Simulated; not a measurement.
# The antisite Ga_Al (site 1) in Al3GaN4 (Pm) at charge −1, part 3 of 3

How does the lattice of Al3GaN4 (Pm) respond to Ga_Al (site 1) at charge −1, and which states lie at the filling edge? The model is a cell of 96 host atoms with 1 Al taken out and 1 Ga put in.

Plane-wave PAW DFT, PBEsol and r2SCAN; relaxation and single points of a defect supercell at fixed charge in a uniform background.

So far. Step 3 (Levels and charges at this geometry): Under PBEsol at the first k-point of a 2×2×2 shifted mesh, the highest filled state is spin up, spread over 86 of 96 atoms, and the lowest empty one, 0.04 eV above it, is spin down, spread over 86 of 96 atoms.

**3. Levels and charges at this geometry (continued)**

Level of this step: plane-wave PAW DFT, PBEsol; single point of a charged defect supercell on the structure relaxed with PBEsol.

Valence density in the ac plane at fractional y = 0.500, through the centre, with atoms of Al and N and Ga within 0.45 Å of it. It is the smooth field of the valence electrons, not physical close to the nuclei.

Values in e/Å³, 13 rows by 16 columns, each cell a mean:
```
 0  0  0  0  2  2  1  0  0  0  0  0  2  2  1  0
 0  0  0  0  1  2  1  0  0  0  0  0  1  2  1  0
 0  0  0  0  0  0  0  0  0  0  0  0  0  0  0  0
 0  0  0  0  0  0  0  0  0  0  0  0  0  0  0  0
 1  1  0  0  0  0  0  0  1  1  0  0  0  0  0  0
 2  3  1  0  0  0  0  0  2  3  1  0  0  0  0  0
 1  1  0  0  1  1  0  1  2  1  0  0  1  1  0  0
 0  0  0  0  2  3  1  9 16  1  0  0  2  3  1  0
 0  0  0  0  1  1  0  1  1  0  0  0  1  1  0  0
 0  0  0  0  0  0  0  0  0  0  0  0  0  0  0  0
 0  0  0  0  0  0  0  0  0  0  0  0  0  0  0  0
 2  3  1  0  0  0  0  0  2  3  1  0  0  0  0  0
 1  2  1  0  0  0  0  0  1  2  0  0  0  0  0  0
```
Columns run along a (10.1 Å), rows up along c (10.8 Å). Atoms in or near the plane, at fractional coordinates: Al at (0.25, 0.08), Al at (0.00, 0.42), N at (0.06, 0.08), N at (0.31, 0.42), Al at (0.25, 0.58), Al at (0.00, 0.92), N at (0.06, 0.58), N at (0.31, 0.92), Al at (0.75, 0.08), Ga at (0.50, 0.42), N at (0.56, 0.08), N at (0.81, 0.42), Al at (0.75, 0.58), Al at (0.50, 0.92) and more.

**4. Single point, r2SCAN**

r2SCAN on the same structure is run to see how far the result rests on the functional, though not on the errors that semilocal functionals share; the sampling changes too, to one point at (¼, ¼, ¼), so differences hold both changes.

The sampling is now one point at (¼, ¼, ¼).

File qm1_M1.r2scan/input.yaml:

```yaml
crystal:
  checkpoint: "../qm1_M1.relax.run"
  host: checkpoint
total_charge: -1
basis:
  ecutwfc: 500
  xc_grid: 2
hamiltonian:
  xc: r2scan
kpoints:
  mp_grid: { grid: [1, 1, 1], shift: [0.25, 0.25, 0.25] }
magnetization:
  spin_polarized: true
  initial_magnetization: 1
  spin_locking: { lock_magnetization: hard }
scf:
  occupations: { method: fermi_dirac, width: 0.01 }
  max_iter: 80
output:
  forces: true
  eigenvalues: true
  charged_corrections:
    epsilon: [4.99, 4.79, 4.8]
    static_epsilon: [9.98, 8.63, 8.67]
    defect_position: [0.50046, 0.5, 0.417403]
checkpoint:
  write: "../qm1_M1.r2scan.run"
  compress: false
  write_wavefunctions: false
  write_every: 100000
```

Run with:

```
> dft run input.yaml --threads 4 --pin off --max-ram 7536MiB --backend cpu --events-out ev --progress --plain --runs-dir out
```

Numbers of over 12 decimals in the logs are rounded to 6 here.

The log of the run:

```text
[...]
Warning: This run holds its total moment fixed (magnetization.spin_locking.lock_magnetization: hard) and mixes its density by anderson or broyden (scf.mixing.algorithm, typed or taken by auto). [...]
[...]
Crystal: 96 atoms, lattice volume = 1026.364 Å³
Basis set: ecut = 500 eV, 25977 PW (Γ), exchange–correlation on 150×144×160 points (8 copies of the dense FFT grid, shifted against one another)
Bands: 354, of which v1, the nominal top of the filled ones, is band 258 counted from 1 (257 counted from 0)
Symmetry: 1 space group operations
[...]
k-points: 1
[...]
Starting moments: Σ|m| = 1 μB on 96 of 96 sites
[...]
--- Forces (eV/Å), atoms counted from 1 ---
  atom   1  Al     0.01886315     0.00030105    -0.02014356
  atom   2  Al    -0.04212010     0.00073783    -0.00872079
  [... 20 atoms left out ...]
  atom  23  N     -0.02739069     0.00363133     0.07022301
  [... 1 atom left out ...]
  atom  25  Al     0.01659556    -0.00145222    -0.02923808
  [... 40 atoms left out ...]
  atom  66  Ga    -0.00906373    -0.00055009    -0.00611231
  [... 1 atom left out ...]
  atom  68  Ga     0.00824461     0.00006729     0.00912151
  atom  69  N     -0.04066023    -0.06614289    -0.03507914
  [... 3 atoms left out ...]
  atom  73  Al     0.00059012    -0.00055527    -0.01126067
  [... 1 atom left out ...]
  atom  75  Al    -0.01957698     0.01031044     0.00441544
  [... 2 atoms left out ...]
  atom  78  N      0.03011190    -0.00265111     0.06752968
  [... 5 atoms left out ...]
  atom  84  Ga     0.00730415     0.00268154     0.00709707
  atom  85  N     -0.04205178     0.06113721    -0.03286882
  [... 11 atoms left out ...]
  max |Σ_I F_I| component: 1.24e-1 eV/Å
[...]
--- Band table (eV) ---
[...]
[key lines of the parts left out:]
SCF converged after 14 iterations
Magnetization: 1.0000 μB (258.0000 up, 257.0000 down)
Free energy (F): -86777.217476 eV
Fermi energy:    12.430498 (↑ 12.698023, ↓ 9.967692) eV
```

The job ended after 2.4 min (4 threads of Arm Neoverse V1, shared host; peak memory 4.7 GiB; 9.6 min of CPU time).

Under r2SCAN at one point at (¼, ¼, ¼) the largest force component on this structure is 0.07 eV/Å. Filled and empty levels lie 0.06 eV apart, against 0.04 eV under PBEsol at the same k-points.

The atoms' spheres hold 0.53 of the 1 μB, none over 0.02 μB.

From the caveats of place-levels on the PBEsol run of this state at a 2×2×2 shifted mesh, each cut to its opening words:

- charge −1 (1 μB): it parts from the run at its places by a charge that spreads by about 4.1 Å along one vector (1.6 Å or more is wide), by its potential at epsilon [4.99, 4.79, [...]
- charge −1 (1 μB): a band-filling correction moves a carrier to the host's band edge, which changes its energy by -0.874 eV

**5. Summary of results**

```json
{
 "charge": "−1",
 "total moment": "1.00 μB, locked in the input",
 "energy gained in the first finished relaxation of this state as set up": "2.25 eV, from the randomly displaced start",
 "largest displacement from the ideal sites (PBEsol)": "0.06 Å",
 "neighbours of Ga66 (PBEsol)": "N 1.94, N 1.94, N 1.95, N 1.96, Al 3.10, Al 3.12, Ga 3.12, Ga 3.12, Ga 3.12, Al 3.12, Al 3.12, Ga 3.12, Al 3.14, Al 3.14 Å",
 "move of Ga66 off its site": "0.01 Å",
 "highest filled state at the first k-point": "spin up, spread over 86 of 96 atoms",
 "lowest empty state at the first k-point": "0.04 eV above it, spin down, spread over 86 of 96 atoms"
}
```

At charge −1 the cell relaxes by 2.25 eV from its start (a figure that depends in part on that start) in its first finished relaxation; after the last one (PBEsol) atoms stand up to 0.06 Å from the ideal sites; at the first k-point the highest filled state is spread over 86 of 96 atoms and the lowest empty one lies 0.04 eV above it. place-levels (PBEsol) holds charge −1 at 1 μB, and puts (0/−1) at 3.50 eV (with band filling) above the valence top, with a gap of 3.48 eV. The energy fell by 2.253 eV from the randomly displaced start; against the sites as typed, N23 ends farthest off, by 0.06 Å, once the mean shift is taken out. Against a neutral run at the same places, place-levels reads the difference in charge as wide (4.08 Å where it is widest against the cell, wide from 1.63 Å); the carrier so read can be that of either run. Under PBEsol at a 2×2×2 shifted mesh, the place-levels run that reads this state adds a band-filling term of -0.87 eV, which it does where it finds carriers beyond a band edge of the host. Under PBEsol the spin or a carrier reads as spread out; as far as it is, those hyperfine couplings shrink as the cell grows and aren't those of a centre alone. What this leaves open: PBEsol makes the gap too small and tends to spread out bound carriers.

[Logs are printed without paths, hosts, clocks, repeated set-up lines and the standing remarks that a program may print on its own settings, such as how far it seeks lower states.]

[Hosts, paths, dates, database ids (printed as entryN), source tags and the programs' standing remarks are cut or masked in the printed files.]

[A defect's name tells the site on which it was built; relaxed atoms can leave that site.]

[For some hosts the program warned that the k-mesh of the response run may be too coarse for force constants and the static dielectric constant; such warnings are not shown here.]
